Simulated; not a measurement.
## S_H (−1) in a 64-atom cell of AlH3 (R-3c)

Aim: the structure, spin and electronic states of S_H in AlH3 (R-3c) with charge −1. The model is a cell of 64 host atoms with 1 H taken out and 1 S put in.

Main program and level: unnamed code; plane-wave PAW DFT, LDA; relaxation and single points of a defect supercell at fixed charge in a uniform background.

## (1) Set-up

The cell holds 64 atoms: 16 Al, 47 H and 1 S. Cell: a = 9.236 Å, b = 9.236 Å, c = 9.236 Å, α = 55.4°, β = 55.4°, γ = 55.4°. It derives from AlH3 (space group R-3c). Nearest the centre at fractional (0.375, 0.546, 0.704): S28 at 0.00 Å, Al25 at 1.71 Å, Al58 at 1.71 Å, H31 at 2.41 Å, H13 at 2.41 Å, H29 at 2.41 Å, H23 at 2.41 Å, H14 at 2.44 Å. The cell carries charge −1.

The host's dielectric constants go in as inputs: (5.15, 5.15, 5.35) for the electrons alone, (11.67, 11.67, 14.54) with the ions, computed on the host (DFPT, LDA).

The cell's shortest repeat is 8.6 Å.

## (2) Relaxation, LDA

Each atom starts 0.03 Å or so off its site in a random direction: a symmetric start keeps its symmetry, and would miss off-centre moves and Jahn–Teller distortions. Forces are taken at one point at (¼, ¼, ¼). The cell holds 1 electron more than the neutral one, with a uniform background that keeps it neutral on the whole.

The input, qm1.relax/input.yaml:

```yaml
crystal:
  lattice:
    - [4.29437445, 2.47935828, 7.79164247]
    - [-4.29437445, 2.47935828, 7.79164247]
    - [0.0, -4.95871645, 7.7916425]
  atoms:
    - { symbol: Al, position: [0.25, 0.25, 0.25] }
    - { symbol: Al, position: [0.0, 0.0, 0.0] }
    - { symbol: H, position: [0.20360754, 0.375, 0.04639246] }
    - { symbol: H, position: [0.375, 0.04639246, 0.20360754] }
    - { symbol: H, position: [0.45360754, 0.29639246, 0.125] }
    - { symbol: H, position: [0.125, 0.45360754, 0.29639246] }
    - { symbol: H, position: [0.29639246, 0.125, 0.45360754] }
    - { symbol: H, position: [0.04639246, 0.20360754, 0.375] }
    - { symbol: Al, position: [0.25, 0.25, 0.75] }
    - { symbol: Al, position: [0.0, 0.0, 0.5] }
    - { symbol: H, position: [0.20360754, 0.375, 0.54639246] }
    - { symbol: H, position: [0.375, 0.04639246, 0.70360754] }
    - { symbol: H, position: [0.45360754, 0.29639246, 0.625] }
    - { symbol: H, position: [0.125, 0.45360754, 0.79639246] }
    - { symbol: H, position: [0.29639246, 0.125, 0.95360754] }
    - { symbol: H, position: [0.04639246, 0.20360754, 0.875] }
    - { symbol: Al, position: [0.25, 0.75, 0.25] }
    - { symbol: Al, position: [0.0, 0.5, 0.0] }
    - { symbol: H, position: [0.20360754, 0.875, 0.04639246] }
    - { symbol: H, position: [0.375, 0.54639246, 0.20360754] }
    - { symbol: H, position: [0.45360754, 0.79639246, 0.125] }
    - { symbol: H, position: [0.125, 0.95360754, 0.29639246] }
    - { symbol: H, position: [0.29639246, 0.625, 0.45360754] }
    - { symbol: H, position: [0.04639246, 0.70360754, 0.375] }
    - { symbol: Al, position: [0.25, 0.75, 0.75] }
    - { symbol: Al, position: [0.0, 0.5, 0.5] }
    - { symbol: H, position: [0.20360754, 0.875, 0.54639246] }
    - { symbol: S, position: [0.375, 0.54639246, 0.70360754] }
    - { symbol: H, position: [0.45360754, 0.79639246, 0.625] }
    - { symbol: H, position: [0.125, 0.95360754, 0.79639246] }
    - { symbol: H, position: [0.29639246, 0.625, 0.95360754] }
    - { symbol: H, position: [0.04639246, 0.70360754, 0.875] }
    - { symbol: Al, position: [0.75, 0.25, 0.25] }
    - { symbol: Al, position: [0.5, 0.0, 0.0] }
    - { symbol: H, position: [0.70360754, 0.375, 0.04639246] }
    - { symbol: H, position: [0.875, 0.04639246, 0.20360754] }
    - { symbol: H, position: [0.95360754, 0.29639246, 0.125] }
    - { symbol: H, position: [0.625, 0.45360754, 0.29639246] }
    - { symbol: H, position: [0.79639246, 0.125, 0.45360754] }
    - { symbol: H, position: [0.54639246, 0.20360754, 0.375] }
    - { symbol: Al, position: [0.75, 0.25, 0.75] }
    - { symbol: Al, position: [0.5, 0.0, 0.5] }
    - { symbol: H, position: [0.70360754, 0.375, 0.54639246] }
    - { symbol: H, position: [0.875, 0.04639246, 0.70360754] }
    - { symbol: H, position: [0.95360754, 0.29639246, 0.625] }
    - { symbol: H, position: [0.625, 0.45360754, 0.79639246] }
    - { symbol: H, position: [0.79639246, 0.125, 0.95360754] }
    - { symbol: H, position: [0.54639246, 0.20360754, 0.875] }
    - { symbol: Al, position: [0.75, 0.75, 0.25] }
    - { symbol: Al, position: [0.5, 0.5, 0.0] }
    - { symbol: H, position: [0.70360754, 0.875, 0.04639246] }
    - { symbol: H, position: [0.875, 0.54639246, 0.20360754] }
    - { symbol: H, position: [0.95360754, 0.79639246, 0.125] }
    - { symbol: H, position: [0.625, 0.95360754, 0.29639246] }
    - { symbol: H, position: [0.79639246, 0.625, 0.45360754] }
    - { symbol: H, position: [0.54639246, 0.70360754, 0.375] }
    - { symbol: Al, position: [0.75, 0.75, 0.75] }
    - { symbol: Al, position: [0.5, 0.5, 0.5] }
    - { symbol: H, position: [0.70360754, 0.875, 0.54639246] }
    - { symbol: H, position: [0.875, 0.54639246, 0.70360754] }
    - { symbol: H, position: [0.95360754, 0.79639246, 0.625] }
    - { symbol: H, position: [0.625, 0.95360754, 0.79639246] }
    - { symbol: H, position: [0.79639246, 0.625, 0.95360754] }
    - { symbol: H, position: [0.54639246, 0.70360754, 0.875] }
  host:
    repeats: [2, 2, 2]
    atoms:
      - { symbol: Al, position: [0.5, 0.5, 0.5] }
      - { symbol: Al, position: [0.0, 0.0, 0.0] }
      # ... 6 more atoms of the perfect host
total_charge: -1
basis:
  ecutwfc: 420
  xc_grid: 2
hamiltonian:
  xc: lda
kpoints:
  mp_grid: { grid: [1, 1, 1], shift: [0.25, 0.25, 0.25] }
scf:
  occupations: { method: fixed }
  max_iter: 100
output:
  forces: true
  charged_corrections:
    epsilon: [5.15, 5.15, 5.35]
    static_epsilon: [11.67, 11.67, 14.54]
    defect_position: [0.375, 0.55869, 0.69131]
relax:
  f_tol: 0.02
  max_steps: 80
  random_displacement: { amplitude: 0.03, seed: 9988 }
checkpoint:
  write: "../qm1.relax.run"
  compress: false
  write_wavefunctions: true
  write_every: 100000
```

The run is started by

```
dft run input.yaml --threads 2 --pin off --max-ram 3768MiB --backend cpu --events-out ev --progress --plain --runs-dir out
```

Numbers of over 12 decimals in the logs are rounded to 6 here.

The program printed:

```text
[... repeated set-up lines and file paths are left out, and long positions are rounded to six places ...]
Engine: dft, aarch64-unknown-linux-gnu
Pseudopotentials: kind: paw
Pseudopotential: Al, paw, valence charge 3, recommended cutoff 420 eV (normal), Al.paw
Pseudopotential: H, paw, valence charge 1, recommended cutoff 420 eV (normal), H.paw
Pseudopotential: S, paw, valence charge 6, recommended cutoff 420 eV (normal), S.paw
Functional definition: SPW92
  exchange = slater_x
  correlation = pw_c
Crystal: 64 atoms, lattice volume = 497.759 Å³
Basis set: ecut = 420 eV, 9777 PW (Γ), exchange–correlation on 128×128×128 points (8 copies of the dense FFT grid, shifted against one another)
Bands: 115, of which v1, the nominal top of the filled ones, is band 51 counted from 1 (50 counted from 0)
Symmetry: 1 space group operations
k-points: 1
Non-local potential: Al, projectors of the file, l = 0: 2, l = 1: 2, l = 2: 1
Non-local potential: H, projectors of the file, l = 0: 2, l = 1: 1
Non-local potential: S, projectors of the file, l = 0: 2, l = 1: 2, l = 2: 2
PAW form: soft (Blöchl's): semilocal exchange-correlation on the pseudo side does not see the compensation charge
PAW frozen core: Al, regenerated for the run's functional, and the local potential with it (the file was generated under x = pbe(κ = 0.804, μ = 0.219515), c = pbe(β = 0.066725))
PAW frozen core: S, regenerated for the run's functional, and the local potential with it (the file was generated under x = pbe(κ = 0.804, μ = 0.219515), c = pbe(β = 0.066725))
PAW one-centre angular grid: Al, 110 points (default); XC on 64 Gauss nodes
PAW one-centre angular grid: H, 110 points (default); XC on 64 Gauss nodes
PAW one-centre angular grid: S, 110 points (default); XC on 64 Gauss nodes
Initial density: superposition of atomic densities (neutral atoms scaled as one to the charged cell's electrons: chi_scale 0, normalization atom), corrected by the library's trained network
Initial wavefunctions: pseudopotential atomic-orbital guess
Functional: x = slater, c = lda
SCF iter   1: F=—  HF=-9800.619951 eV  |F-HF|=—  |Δ(HF+E_count)|=         —  Δρ=1.37e-2  dr2=6.36e-1  ethr=1.77e-3  ⟨swp⟩=4.0  Hψ=391  notcnv=0  defer=60
preconditioner: auto → Resta (q_TF=auto, 2.095 Å⁻¹)  ε∞=3.1  [insulator: Δε(μ)=2.207 eV  Ē_g=11.634 eV  n_scr=70 (ndim 8)  ℏωp=16.8 eV  f_vac=0.000  ε∞_Penn≈3.1]
SCF iter   2: F=—  HF=-9800.416272 eV  |F-HF|=—  |Δ(HF+E_count)|=   2.04e-1  Δρ=6.17e-3  dr2=1.34e-1  ethr=6.24e-4  ⟨swp⟩=2.0  Hψ=124  notcnv=0  defer=60
SCF iter   3: F=—  HF=-9800.367202 eV  |F-HF|=—  |Δ(HF+E_count)|=   4.91e-2  Δρ=4.45e-4  dr2=1.14e-3  ethr=1.31e-4  ⟨swp⟩=3.0  Hψ=108  notcnv=0  defer=62
SCF iter   4: F=—  HF=-9800.367315 eV  |F-HF|=—  |Δ(HF+E_count)|=   1.13e-4  Δρ=1.65e-4  dr2=1.74e-4  ethr=1.12e-6  ⟨swp⟩=2.0  Hψ=106  notcnv=0  defer=62
iter 5 did not close the SCF: its close was put off for the readings that it lacked (scf_convergence_deferred on its scf_iter line)
SCF iter   5: F=-9800.367302 eV  HF=-9800.367303 eV  |F-HF|=1.11e-6  |Δ(HF+E_count)|=   1.20e-5  Δρ=2.51e-5  dr2=4.16e-6  ethr=1.71e-7  ⟨swp⟩=2.0  Hψ=106  notcnv=0  defer=62
SCF iter   6: F=-9800.367303 eV  HF=-9800.367303 eV  |F-HF|=3.45e-8  |Δ(HF+E_count)|=   2.57e-7  Δρ=6.36e-6  dr2=2.06e-7  ethr=4.08e-9  ⟨swp⟩=2.0  Hψ=253  notcnv=0
SCF 1 converged in 6 iterations: F = -9800.367303 eV  dr2 = 2.06e-7
  greatest PAW one-centre occupation: 0.903 electrons in one spin orbital (limit 2), on the S atom at site 27 (counted from 0), in its partial waves of l = 0
relax step   1: F+E_penalty+E_count = -9800.36730330 eV  Δ(F+E_penalty+E_count) = +0.000e0 eV  max|allowed force component| = 1.157e1 eV/Å  Δτ_max = 0.0000 Å  (6 SCF iters, dr2 threshold 1.00e-5 eV, accepted)
[... the SCF cycles and remarks between the steps are left out from here to the last step ...]
relax step   2: F+E_penalty+E_count = -9804.97343215 eV  Δ(F+E_penalty+E_count) = -4.606e0 eV  max|allowed force component| = 2.895e0 eV/Å  Δτ_max = 0.1987 Å  (5 SCF iters, dr2 threshold 1.00e-4 eV, accepted)
relax step   3: F+E_penalty+E_count = -9805.71301909 eV  Δ(F+E_penalty+E_count) = -7.396e-1 eV  max|allowed force component| = 4.284e-1 eV/Å  Δτ_max = 0.1981 Å  (5 SCF iters, dr2 threshold 1.00e-4 eV, accepted)
relax step   4: F+E_penalty+E_count = -9805.74783125 eV  Δ(F+E_penalty+E_count) = -3.481e-2 eV  max|allowed force component| = 2.643e-1 eV/Å  Δτ_max = 0.2000 Å  (5 SCF iters, dr2 threshold 1.15e-5 eV, accepted)
relax step   5: F+E_penalty+E_count = -9805.80240895 eV  Δ(F+E_penalty+E_count) = -5.458e-2 eV  max|allowed force component| = 2.026e-1 eV/Å  Δτ_max = 0.1118 Å  (5 SCF iters, dr2 threshold 4.37e-6 eV, accepted)
relax step   6: F+E_penalty+E_count = -9805.77278707 eV  Δ(F+E_penalty+E_count) = +2.962e-2 eV  max|allowed force component| = 2.982e-1 eV/Å  Δτ_max = 0.1039 Å  (5 SCF iters, dr2 threshold 1.56e-5 eV, rejected (line search))
relax step   7: F+E_penalty+E_count = -9805.83960496 eV  Δ(F+E_penalty+E_count) = -3.720e-2 eV  max|allowed force component| = 8.722e-2 eV/Å  Δτ_max = 0.0519 Å  (6 SCF iters, accepted)
relax step   8: F+E_penalty+E_count = -9805.84722108 eV  Δ(F+E_penalty+E_count) = -7.616e-3 eV  max|allowed force component| = 1.626e-2 eV/Å  Δτ_max = 0.0390 Å  (5 SCF iters, dr2 threshold 1.41e-6 eV, accepted)
iter 1 solved again at ethr=7.03e-11 eV; its pass at ethr=3.10e-3 eV (dr2=7.17e-8 eV) is discarded
SCF iter   1: F=—  HF=-9805.847221 eV  |F-HF|=—  |Δ(HF+E_count)|=         —  Δρ=3.78e-6  dr2=7.18e-8  ethr=7.03e-11  ⟨swp⟩=1.0  Hψ=281  notcnv=0  defer=60
SCF iter   2: F=-9805.847221 eV  HF=-9805.847221 eV  |F-HF|=2.00e-9  |Δ(HF+E_count)|=   2.20e-9  Δρ=2.18e-6  dr2=2.19e-8  ethr=7.03e-11  ⟨swp⟩=3.0  Hψ=202  notcnv=0
SCF 9 converged in 2 iterations: F = -9805.847221 eV  dr2 = 2.19e-8
relax step   9: F+E_penalty+E_count = -9805.84722109 eV  Δ(F+E_penalty+E_count) = -9.108e-9 eV  max|allowed force component| = 1.626e-2 eV/Å  Δτ_max = 0.0000 Å  (2 SCF iters, accepted)
NSCF: frozen V_eff on 1 k-points
the band table was solved once a step of the walk had ended and its energy, with any forces and stress, was formed, with the checks that follow a solve (813 applications of the Hamiltonian). They found nothing against the state; [...]
SCF converged after 2 iterations
Free energy (F): -9805.847221 eV
Harris-Foulkes:  -9805.847221 eV  (|F-HF|=2.00e-9)
Internal energy: -9805.847221 eV  (E = F + TS)
E sigma→0 (E₀):  -9805.847221 eV
Fermi energy:    2.910181 eV
--- Per-component energies (eV) ---
  E_band       = -131.443588
  E_kinetic    = 1167.663026
  E_local      = -762.122772  (includes V_loc(G=0)·N_el)
  E_nonlocal   = 263.304688
  E_hartree    = 213.563476
  E_xc         = -1163.426334
  E_vxc        = -1128.461592  (∫ρ·V_xc dr)
  E_paw        = -7684.517223  (= ΣΔE_a)
  E_vpaw       = -98.895017  (= ΣTr[D̂ρ^β])
  E_aug_tail   = -0.059101  (compensation charges beyond the density's cutoff)
  E_ewald      = -1841.297643
  E_core_change = 1.044662  (= ΣΔE_core)
  E_smearing   = -0.000000  (= −TS)
  E_closure    = 0.000000  (closes the sum)
  E_deformation_potential = -11.396151  (in the stress; not in F)
  Σ components = -9805.847221   (vs F -9805.847221, Δ=0.00e0)
--- Forces (eV/Å), atoms counted from 1 ---
  atom   1  Al    -0.00043588    -0.00193333     0.00339191
  atom   2  Al     0.00200736    -0.00303582    -0.00093265
  [... 10 atoms left out ...]
  atom  13  H     -0.00029807    -0.00362604     0.00204395
  [... 9 atoms left out ...]
  atom  23  H     -0.00500160     0.00413390     0.00247821
  [... 1 atom left out ...]
  atom  25  Al    -0.00731697     0.00184187     0.00592158
  [... 1 atom left out ...]
  atom  27  H      0.00183869     0.00122033     0.00153378
  atom  28  S      0.00554388    -0.01626121    -0.00475548
  atom  29  H     -0.00185054     0.00778635    -0.00237119
  [... 1 atom left out ...]
  atom  31  H      0.00194657    -0.00180585     0.00093363
  atom  32  H      0.00063703     0.00457008     0.00248100
  [... 23 atoms left out ...]
  atom  56  H     -0.00167799    -0.00038642    -0.00198497
  [... 1 atom left out ...]
  atom  58  Al     0.00191308     0.00897426    -0.00231222
  [... 6 atoms left out ...]
  max |Σ_I F_I| component: 1.22e-5 eV/Å
--- Charged-cell corrections in eV (Makov–Payne, q = -1.000 e, ε = [11.670, 11.670, 14.540]) ---
  F (periodic)     = -9805.847221  (uncorrected; the corrections below are reported, never added to it)
  E_corr1          = +0.208954  (monopole, q²α_M/2ε̄L, of the cell on which ε is isotropic)
  F Makov-Payne    = -9805.638267  (F + E_corr1; no measured alignment; for a localised charge, not one spread in a band: unchecked)
  no potential alignment in this run, which stands beside a crystal: run the host's input off dft write-host-input, and read the two finished runs by dft place-levels (neither reads a slab, a wire or a sheet, whose cell leaves a vacuum)
--- Band table (eV) ---
  k-point 0: bands = ["-9.3209", "-6.9461", "-5.9327", "-5.1065", [... 107 left out ...] "13.5899", "13.6232", "13.7622", "13.8722"]
--- Relaxed structure (9 steps of the walk, 8 accepted, 0 SCFs on fresh bases) ---
  F+E_penalty+E_count = -9805.84722109 eV   max|allowed force component| = 1.626e-2 eV/Å
  atoms:
    - { symbol: Al, position: [0.243670, 0.246611, 0.257525] }
    - { symbol: Al, position: [-0.004742, 0.006497, 0.004084] }
    [... 10 atoms left out ...]
    - { symbol: H, position: [0.469457, 0.280132, 0.588630] }
    [... 9 atoms left out ...]
    - { symbol: H, position: [0.304137, 0.620352, 0.442696] }
    [... 1 atom left out ...]
    - { symbol: Al, position: [0.228842, 0.773377, 0.763104] }
    [... 1 atom left out ...]
    - { symbol: H, position: [0.194333, 0.878874, 0.554396] }
    - { symbol: S, position: [0.374468, 0.490967, 0.758903] }
    - { symbol: H, position: [0.445378, 0.806923, 0.629481] }
    [... 1 atom left out ...]
    - { symbol: H, position: [0.280020, 0.660940, 0.969558] }
    - { symbol: H, position: [0.013092, 0.729038, 0.893074] }
    [... 23 atoms left out ...]
    - { symbol: H, position: [0.555232, 0.695198, 0.370908] }
    [... 1 atom left out ...]
    - { symbol: Al, position: [0.520507, 0.486525, 0.476524] }
    [... 6 atoms left out ...]
```

Run time: 30 s. Hardware: 2 threads of Arm Neoverse V2, shared host; peak memory 0.62 GiB; 56 s of CPU time.

Step by step:

```tsv
step	energy less that of the first step (eV)	largest force component (eV/Å)
1	0.0000	11.5702
2	-4.6061	2.8953
3	-5.3457	0.4284
4	-5.3805	0.2643
5	-5.4351	0.2026
6	-5.4055	0.2982
7	-5.4723	0.0872
8	-5.4799	0.0163
9	-5.4799	0.0163
```

Relaxation step 6 was tried and not accepted.

The atoms that moved most (Å, from the sites as typed, ahead of the random displacement, the mean shift of all atoms taken out):

```tsv
atom	dx	dy	dz	length
S28	0.236	-0.413	-0.001	0.475
H13	0.138	0.180	-0.282	0.362
H31	-0.224	-0.030	0.281	0.361
H14	-0.139	-0.125	-0.272	0.330
H46	0.175	0.056	0.266	0.324
H32	-0.252	-0.109	0.084	0.287
H43	0.218	0.160	-0.082	0.283
Al25	-0.191	-0.059	0.124	0.235
```

The largest force component ends at 0.0163 eV/Å, within the tolerance of 0.02 eV/Å. The energy fell by 5.48 eV, counted from the randomly displaced start.

Neighbours of S28 at the end:

```tsv
atom	distance (Å)
Al25	2.165
Al58	2.165
H48	2.365
H3	2.366
H31	2.645
H13	2.647
H46	2.656
H14	2.659
```

(Part 1 of 2 ends here.)

[Logs are printed without paths, hosts, clocks, repeated set-up lines and the standing remarks that a program may print on its own settings, such as how far it seeks lower states.]

[Hosts, paths, dates, database ids (printed as entryN), source tags and the programs' standing remarks are cut or masked in the printed files.]

[A defect's name tells the site on which it was built; relaxed atoms can leave that site.]

[For some hosts the program warned that the k-mesh of the response run may be too coarse for force constants and the static dielectric constant; such warnings are not shown here.]
